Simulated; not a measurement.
## Structural relaxation of ThTi2O6 (C2/m) (108 atoms)

How does ThTi2O6 (C2/m) (108 atoms) relax, and what do bonds, charges and levels look like afterwards?

Method: Kohn-Sham DFT, PBE, norm-conserving pseudopotentials, plane waves.

**1. Starting point**

The cell holds 108 atoms: 12 Th, 24 Ti and 72 O. Its edges and angles: a = 9.822 Å, b = 11.472 Å, c = 14.072 Å, α = 90.0°, β = 118.8°, γ = 90.0°. It derives from ThTi2O6 (C2/m), repeated 1×3×2. ThTi2O6, space group C2/m, structure from the Crystallography Open Database, 1 x 3 x 2 conventional cells; every coordinate displaced by a Gaussian of 0.02 Å.

Limits known from the start: Sampling is at Γ alone, for a cell whose shortest periodic width is 9 Å. Spin–orbit coupling is left out, which matters for the levels of the heavy elements.

**2. Single point at the start**

A single point comes first, to see the forces before anything moves.

File input.yaml:

```yaml
crystal:
  lattice:
    - [9.822, 0.0, 0.0]
    - [0.0, 11.472, 0.0]
    - [-6.78784, 0.0, 12.32665]
  atoms:
    - { symbol: Th, position: [0.99931, 0.00071, 0.99998] }
    - { symbol: Th, position: [0.49982, 0.16691, 0.00113] }
    - { symbol: Ti, position: [0.81807, 0.00028, 0.19456] }
    - { symbol: Ti, position: [0.17416, 0.00052, 0.30264] }
    [... 98 atom lines left out ...]
    - { symbol: O, position: [0.4719, 0.82995, 0.65523] }
    - { symbol: O, position: [0.52691, 0.83086, 0.84185] }
    - { symbol: O, position: [0.658, 0.66862, 0.55898] }
    - { symbol: O, position: [0.3374, 0.66475, 0.94067] }
    - { symbol: O, position: [0.16066, 0.83219, 0.55641] }
    - { symbol: O, position: [0.83527, 0.83112, 0.94072] }
kpoints:
  mp_grid: { grid: [1, 1, 1] }
hamiltonian:
  xc: pbe
  pseudopotentials: { kind: nc, accuracy: standard }
scf:
  occupations: { method: fermi_dirac, width: 0.025 }
output:
  forces: true
```

Launch:

```bash
> dft run input.yaml --threads 4 --pin off --max-ram 15872MiB --backend cpu --events-out ev --progress --plain --runs-dir out
```

It took 98 s on 4 threads of Intel Xeon Platinum 8259CL at 2.50GHz (Skylake/Cascade Lake), shared host; peak memory 7.7 GiB.

Read from the output:

- free energy: -128007.4337 eV
- free energy per atom: -1185.2540 eV/atom
- SCF cycles: 14
- r.m.s. force component: 0.8447 eV/Å
- longest force: 2.561 eV/Å
- Fermi energy: 11.04 eV

The r.m.s. force component of 0.84 eV/Å sets the starting point.

Neighbours are counted within 2.64 Å (O-Ti), 3.18 Å (O-Th).

Length of the force by element and coordination:

| element | coordination | atoms | mean length of the force (eV/Å) | spread | least | most |
| --- | --- | --- | --- | --- | --- | --- |
| O | all | 72 | 1.51 | 0.359 | 0.634 | 2.38 |
| O | 3 | 48 | 1.58 | 0.399 | 0.634 | 2.38 |
| O | 4 | 24 | 1.37 | 0.190 | 0.994 | 1.94 |
| Th | all | 12 | 0.722 | 0.305 | 0.136 | 1.27 |
| Ti | all | 24 | 1.38 | 0.424 | 0.685 | 2.56 |

**3. Relaxation**

The atoms are relaxed in the fixed cell, aiming at the force tolerance of the input.

Edit input.yaml of step 2 so:

```diff
@@ -16 +16,4 @@
   forces: true
+relax:
+  f_tol: 0.03
+  max_steps: 60
```

Run time: 5.5 min. Hardware: 4 threads; peak memory 7.7 GiB.

Step by step:

| step | energy less that of the first step (eV) | largest force component (eV/Å) |
| --- | --- | --- |
| 1 | 0.0000 | 1.9385 |
| 2 | -3.4586 | 2.1225 |
| 3 | -4.7708 | 0.3780 |
| 4 | -4.9378 | 0.0326 |
| 5 | -4.9397 | 0.0044 |

The atoms that moved most (Å):

| atom | dx | dy | dz | length |
| --- | --- | --- | --- | --- |
| O9 | -0.217 | -0.020 | -0.060 | 0.226 |
| O97 | -0.192 | -0.002 | -0.043 | 0.197 |
| O100 | 0.191 | 0.013 | 0.043 | 0.196 |
| O80 | 0.176 | -0.005 | 0.065 | 0.187 |
| O44 | 0.181 | 0.006 | 0.048 | 0.187 |
| O81 | -0.168 | 0.043 | -0.068 | 0.186 |
| O79 | -0.169 | -0.006 | -0.070 | 0.183 |
| O26 | 0.160 | -0.005 | 0.086 | 0.182 |

The relaxation changed the energy by -45.7 meV/atom, and atoms moved by 0.092 Å r.m.s., 0.23 Å at most.

**4. Distances and neighbours after relaxation**

Bonds before and after, by the cutoffs listed below:

| pair | bonds before | bonds after | mean before (Å) | mean after (Å) | spread before (Å) | spread after (Å) |
| --- | --- | --- | --- | --- | --- | --- |
| O-Ti | 144 | 144 | 1.966 | 1.975 | 0.131 | 0.092 |
| O-Th | 96 | 96 | 2.507 | 2.455 | 0.266 | 0.223 |

Density 6.08 g/cm³, 12.86 Å³ an atom.

Pair distribution functions g(r), in bins of 0.2 Å:

| r (Å) | total | O-O | O-Ti | O-Th | Ti-Ti | Ti-Th | Th-Th |
| --- | --- | --- | --- | --- | --- | --- | --- |
| 1.80 | 1.29 | 0.00 | 4.37 | 0.00 | 0.00 | 0.00 | 0.00 |
| 2.00 | 1.70 | 0.00 | 5.72 | 0.00 | 0.00 | 0.00 | 0.00 |
| 2.20 | 0.51 | 0.00 | 1.70 | 0.00 | 0.00 | 0.00 | 0.00 |
| 2.40 | 1.45 | 0.42 | 0.00 | 8.50 | 0.00 | 0.00 | 0.00 |
| 2.60 | 1.14 | 2.57 | 0.00 | 0.00 | 0.00 | 0.00 | 0.00 |
| 2.80 | 0.89 | 1.35 | 0.00 | 1.93 | 0.00 | 0.00 | 0.00 |
| 3.00 | 1.13 | 2.28 | 0.00 | 0.00 | 2.44 | 0.00 | 0.00 |
| 3.20 | 0.89 | 1.50 | 0.00 | 0.00 | 4.57 | 0.00 | 0.00 |
| 3.40 | 0.59 | 1.33 | 0.00 | 0.00 | 0.00 | 0.00 | 0.00 |
| 3.60 | 0.69 | 0.00 | 1.14 | 0.00 | 0.00 | 7.20 | 0.00 |
| 3.80 | 1.09 | 1.22 | 0.00 | 1.05 | 3.15 | 3.23 | 6.30 |
| 4.00 | 1.45 | 0.99 | 2.92 | 0.00 | 0.00 | 2.99 | 0.00 |
| 4.20 | 0.77 | 0.00 | 1.69 | 1.80 | 0.00 | 0.00 | 0.00 |
| 4.40 | 1.29 | 0.77 | 2.43 | 1.53 | 0.00 | 0.00 | 0.00 |
| 4.60 | 0.92 | 1.32 | 0.36 | 1.50 | 0.00 | 0.00 | 0.00 |
| 4.80 | 1.49 | 0.67 | 1.99 | 3.41 | 1.94 | 0.00 | 0.00 |
| 5.00 | 0.55 | 0.81 | 0.62 | 0.00 | 0.00 | 0.00 | 0.00 |
| 5.20 | 1.23 | 2.03 | 0.29 | 0.00 | 3.31 | 0.00 | 6.60 |
| 5.40 | 1.63 | 1.90 | 0.27 | 2.11 | 1.62 | 6.27 | 0.00 |
| 5.60 | 0.18 | 0.24 | 0.00 | 0.51 | 0.00 | 0.00 | 0.00 |
| 5.80 | 0.81 | 0.46 | 1.58 | 0.89 | 0.00 | 0.00 | 0.00 |
| 6.00 | 1.04 | 1.43 | 0.64 | 1.25 | 0.62 | 0.00 | 0.00 |
| 6.20 | 0.98 | 0.86 | 1.01 | 0.80 | 1.17 | 2.38 | 0.00 |
| 6.40 | 0.86 | 0.95 | 1.12 | 0.00 | 0.00 | 2.19 | 0.00 |
| 6.60 | 1.14 | 1.28 | 1.40 | 0.00 | 2.10 | 0.00 | 4.20 |
| 6.80 | 0.94 | 0.77 | 0.66 | 2.01 | 0.00 | 2.04 | 0.00 |
| 7.00 | 1.20 | 0.95 | 1.79 | 1.24 | 0.94 | 0.00 | 1.86 |
| 7.20 | 0.97 | 0.20 | 1.73 | 1.79 | 1.34 | 0.90 | 0.00 |

Bonds by pair of elements; cutoffs follow the first minimum of g(r), held within bounds set by covalent radii, and pairs that aren't listed don't count as bonded:

| pair A-B | cutoff (Å) | bonds | mean length (Å) | spread (Å) | shortest (Å) | B about A | A about B |
| --- | --- | --- | --- | --- | --- | --- | --- |
| O-Ti | 2.64 | 144 | 1.98 | 0.092 | 1.85 | 2 | 6 |
| O-Th | 3.18 | 96 | 2.46 | 0.223 | 2.31 | 1.33 | 8 |

How many atoms have how many bonded neighbours:

| element | mean | 3 | 4 | 6 | 8 |
| --- | --- | --- | --- | --- | --- |
| O | 3.33 | 48 | 24 | 0 | 0 |
| Th | 8 | 0 | 0 | 0 | 12 |
| Ti | 6 | 0 | 0 | 24 | 0 |

Bond angles (no mean is given where the spread exceeds 20°):

| angle | count | mean (°) | spread (°) |
| --- | --- | --- | --- |
| O-Ti-O | 360 | - | - |
| O-Th-O | 336 | - | - |
| Th-O-Ti | 168 | 111 | 15.2 |
| Ti-O-Ti | 96 | - | - |
| Th-O-Th | 24 | 110 | 0 |

Bond length by coordination (bonds to H left out):

| element | coordination | atoms | mean bond length (Å) |
| --- | --- | --- | --- |
| O | 3 | 48 | 2.13 |
| O | 4 | 24 | 2.22 |

For some of the pairs, g(r) has its first main peak near 1.97 Å (O-Ti), 2.33 Å (O-Th), 3.14 Å (Ti-Ti), 3.58 Å (Ti-Th) and 3.82 Å (Th-Th). With the cutoffs above, 67 % of O atoms have 3, all Th atoms have 8 and all Ti atoms have 6 bonded neighbours.

**5. Single point at the relaxed geometry**

One more single point at the end of the walk gives the fuller output and checks the residual forces.

File input.yaml:

```yaml
crystal:
  lattice:
    - [9.822, 0.0, 0.0]
    - [0.0, 11.472, 0.0]
    - [-6.78784, 0.0, 12.32665]
  atoms:
    - { symbol: Th, position: [0.9999, 0.99974, 0.99986] }
    - { symbol: Th, position: [0.49991, 0.1664, 0.99985] }
    - { symbol: Ti, position: [0.8226, 0.99972, 0.1959] }
    - { symbol: Ti, position: [0.17698, 0.99971, 0.30372] }
    [... 98 atom lines left out ...]
    - { symbol: O, position: [0.47678, 0.83304, 0.65568] }
    - { symbol: O, position: [0.52291, 0.83312, 0.84401] }
    - { symbol: O, position: [0.65541, 0.6665, 0.55361] }
    - { symbol: O, position: [0.34422, 0.66634, 0.94601] }
    - { symbol: O, position: [0.15551, 0.83292, 0.55359] }
    - { symbol: O, position: [0.84431, 0.83308, 0.94605] }
kpoints:
  mp_grid: { grid: [1, 1, 1] }
hamiltonian:
  xc: pbe
  pseudopotentials: { kind: nc, accuracy: standard }
scf:
  occupations: { method: fermi_dirac, width: 0.025 }
output:
  forces: true
  stress: true
  populations: true
  dos:
    method: { smearing: { sigma: 0.1 } }
    de: 0.1
    projected: { site_lists: { O: [O], Th: [Th], Ti: [Ti] } }
  eigenvalues: true
  write_density: true
  write_potential: true
  volumetric_format: npy
```

The job ended after 2.8 min (4 threads; peak memory 7.9 GiB; 11 min of CPU time).

Numbers from this run:

* free energy: -128012.3733 eV
* free energy per atom: -1185.2998 eV/atom
* SCF cycles: 14
* pressure: 2.76 GPa
* r.m.s. force component: 0.00144 eV/Å
* longest force: 0.00454 eV/Å
* Fermi energy: 10.85 eV
* gap (highest filled to lowest empty level): 3.106 eV
* spilling of the projection: 0.002504

Löwdin charges by element and coordination (they lack the spilled electrons, 0.023 e an atom on average):

| element | coordination | atoms | mean charge (e) | spread | least | most |
| --- | --- | --- | --- | --- | --- | --- |
| O | all | 72 | -0.617 | 0.0619 | -0.698 | -0.547 |
| O | 3 | 48 | -0.577 | 0.0299 | -0.607 | -0.547 |
| O | 4 | 24 | -0.698 | 1.0e-4 | -0.698 | -0.697 |
| Th | all | 12 | 1.16 | 1.0e-4 | 1.16 | 1.16 |
| Ti | all | 24 | 1.37 | 0 | 1.37 | 1.37 |

Density of states as counts of states in windows of 1 eV (from the Fermi level), total and the larger projections:

| from (eV) | to (eV) | total | O p | Ti d |
| --- | --- | --- | --- | --- |
| -14 | -13 | 12.9 | 0.8 | 0.2 |
| -13 | -6 | 0.0 | 0.0 | 0.0 |
| -6 | -5 | 71.5 | 50.7 | 12.4 |
| -5 | -4 | 113.7 | 82.7 | 19.6 |
| -4 | -3 | 81.8 | 64.5 | 8.5 |
| -3 | -2 | 122.4 | 107.3 | 6.0 |
| -2 | -1 | 42.5 | 38.0 | 1.0 |
| -1 | 1 | 0.0 | 0.0 | 0.0 |
| 1 | 2 | 23.5 | 1.9 | 20.4 |
| 2 | 3 | 119.6 | 17.0 | 93.6 |

Between -26 and -14 eV lie 203 more states.

The stored curve holds about 648 of the 984 electrons; the rest, give or take the few that broadening carries across the Fermi level, lie in deeper levels below its range.

The levels nearest the highest filled one (over half full), pooled over k-points and spins:

| level less the highest filled one (eV) | occupation |
| --- | --- |
| -0.131 | 2 |
| -0.130 | 2 |
| -0.0904 | 2 |
| -0.0613 | 2 |
| -0.0611 | 2 |
| 0 | 2 |
| 3.11 | 0 |
| 3.19 | 0 |
| 3.30 | 0 |
| 3.35 | 0 |
| 3.41 | 0 |
| 3.43 | 0 |

Mean Löwdin charges: O -0.62, Th +1.16, Ti +1.37 e. The largest share in the top eV of filled states is O p (90 % of the projected weight), and in the lowest eV of empty states Ti d (83 % of the projected weight).

**6. Outcome**

```yaml
energy_change_in_the_relaxation: -45.74 meV/atom
r_m_s_displacement: 0.092 Å
largest_displacement: 0.226 Å
free_energy_per_atom: -1185.2998 eV/atom
density: 6.08 g/cm³
pressure: 2.76 GPa
r_m_s_force_component: 0.00144 eV/Å
spacing_of_highest_filled_and_lowest_empty_level: 3.106 eV
wall_time_of_the_3_dft_runs: 10 min
```

**Reading.** Relaxation lowers the energy by 45.7 meV/atom and moves atoms by 0.092 Å r.m.s.; the r.m.s. force component goes from 0.84 to 0.0014 eV/Å. By the final cutoffs no bond was broken or made. First to last step the energy falls by 4.940 eV; the largest move, 0.23 Å, is that of O9. The O-Th bonds change most in mean length: from 2.507 Å (spread 0.266) to 2.455 Å (spread 0.223). With the cutoffs above, 67 % of O atoms have 3, all Th atoms have 8 and all Ti atoms have 6 bonded neighbours. Between filled and empty levels lie 3.11 eV at Γ alone; the mesh holds the band edges only if they fold onto it, so the gap at this level can be narrower or closed.

**Limits.** The pressure of 2.8 GPa shows the cell to be compressed for this functional.

[Logs are printed without paths, hosts, clocks, repeated set-up lines and the standing remarks that a program may print on its own settings, such as how far it seeks lower states.]

[Hosts, paths, dates, database ids (printed as entryN), source tags and the programs' standing remarks are cut or masked in the printed files.]
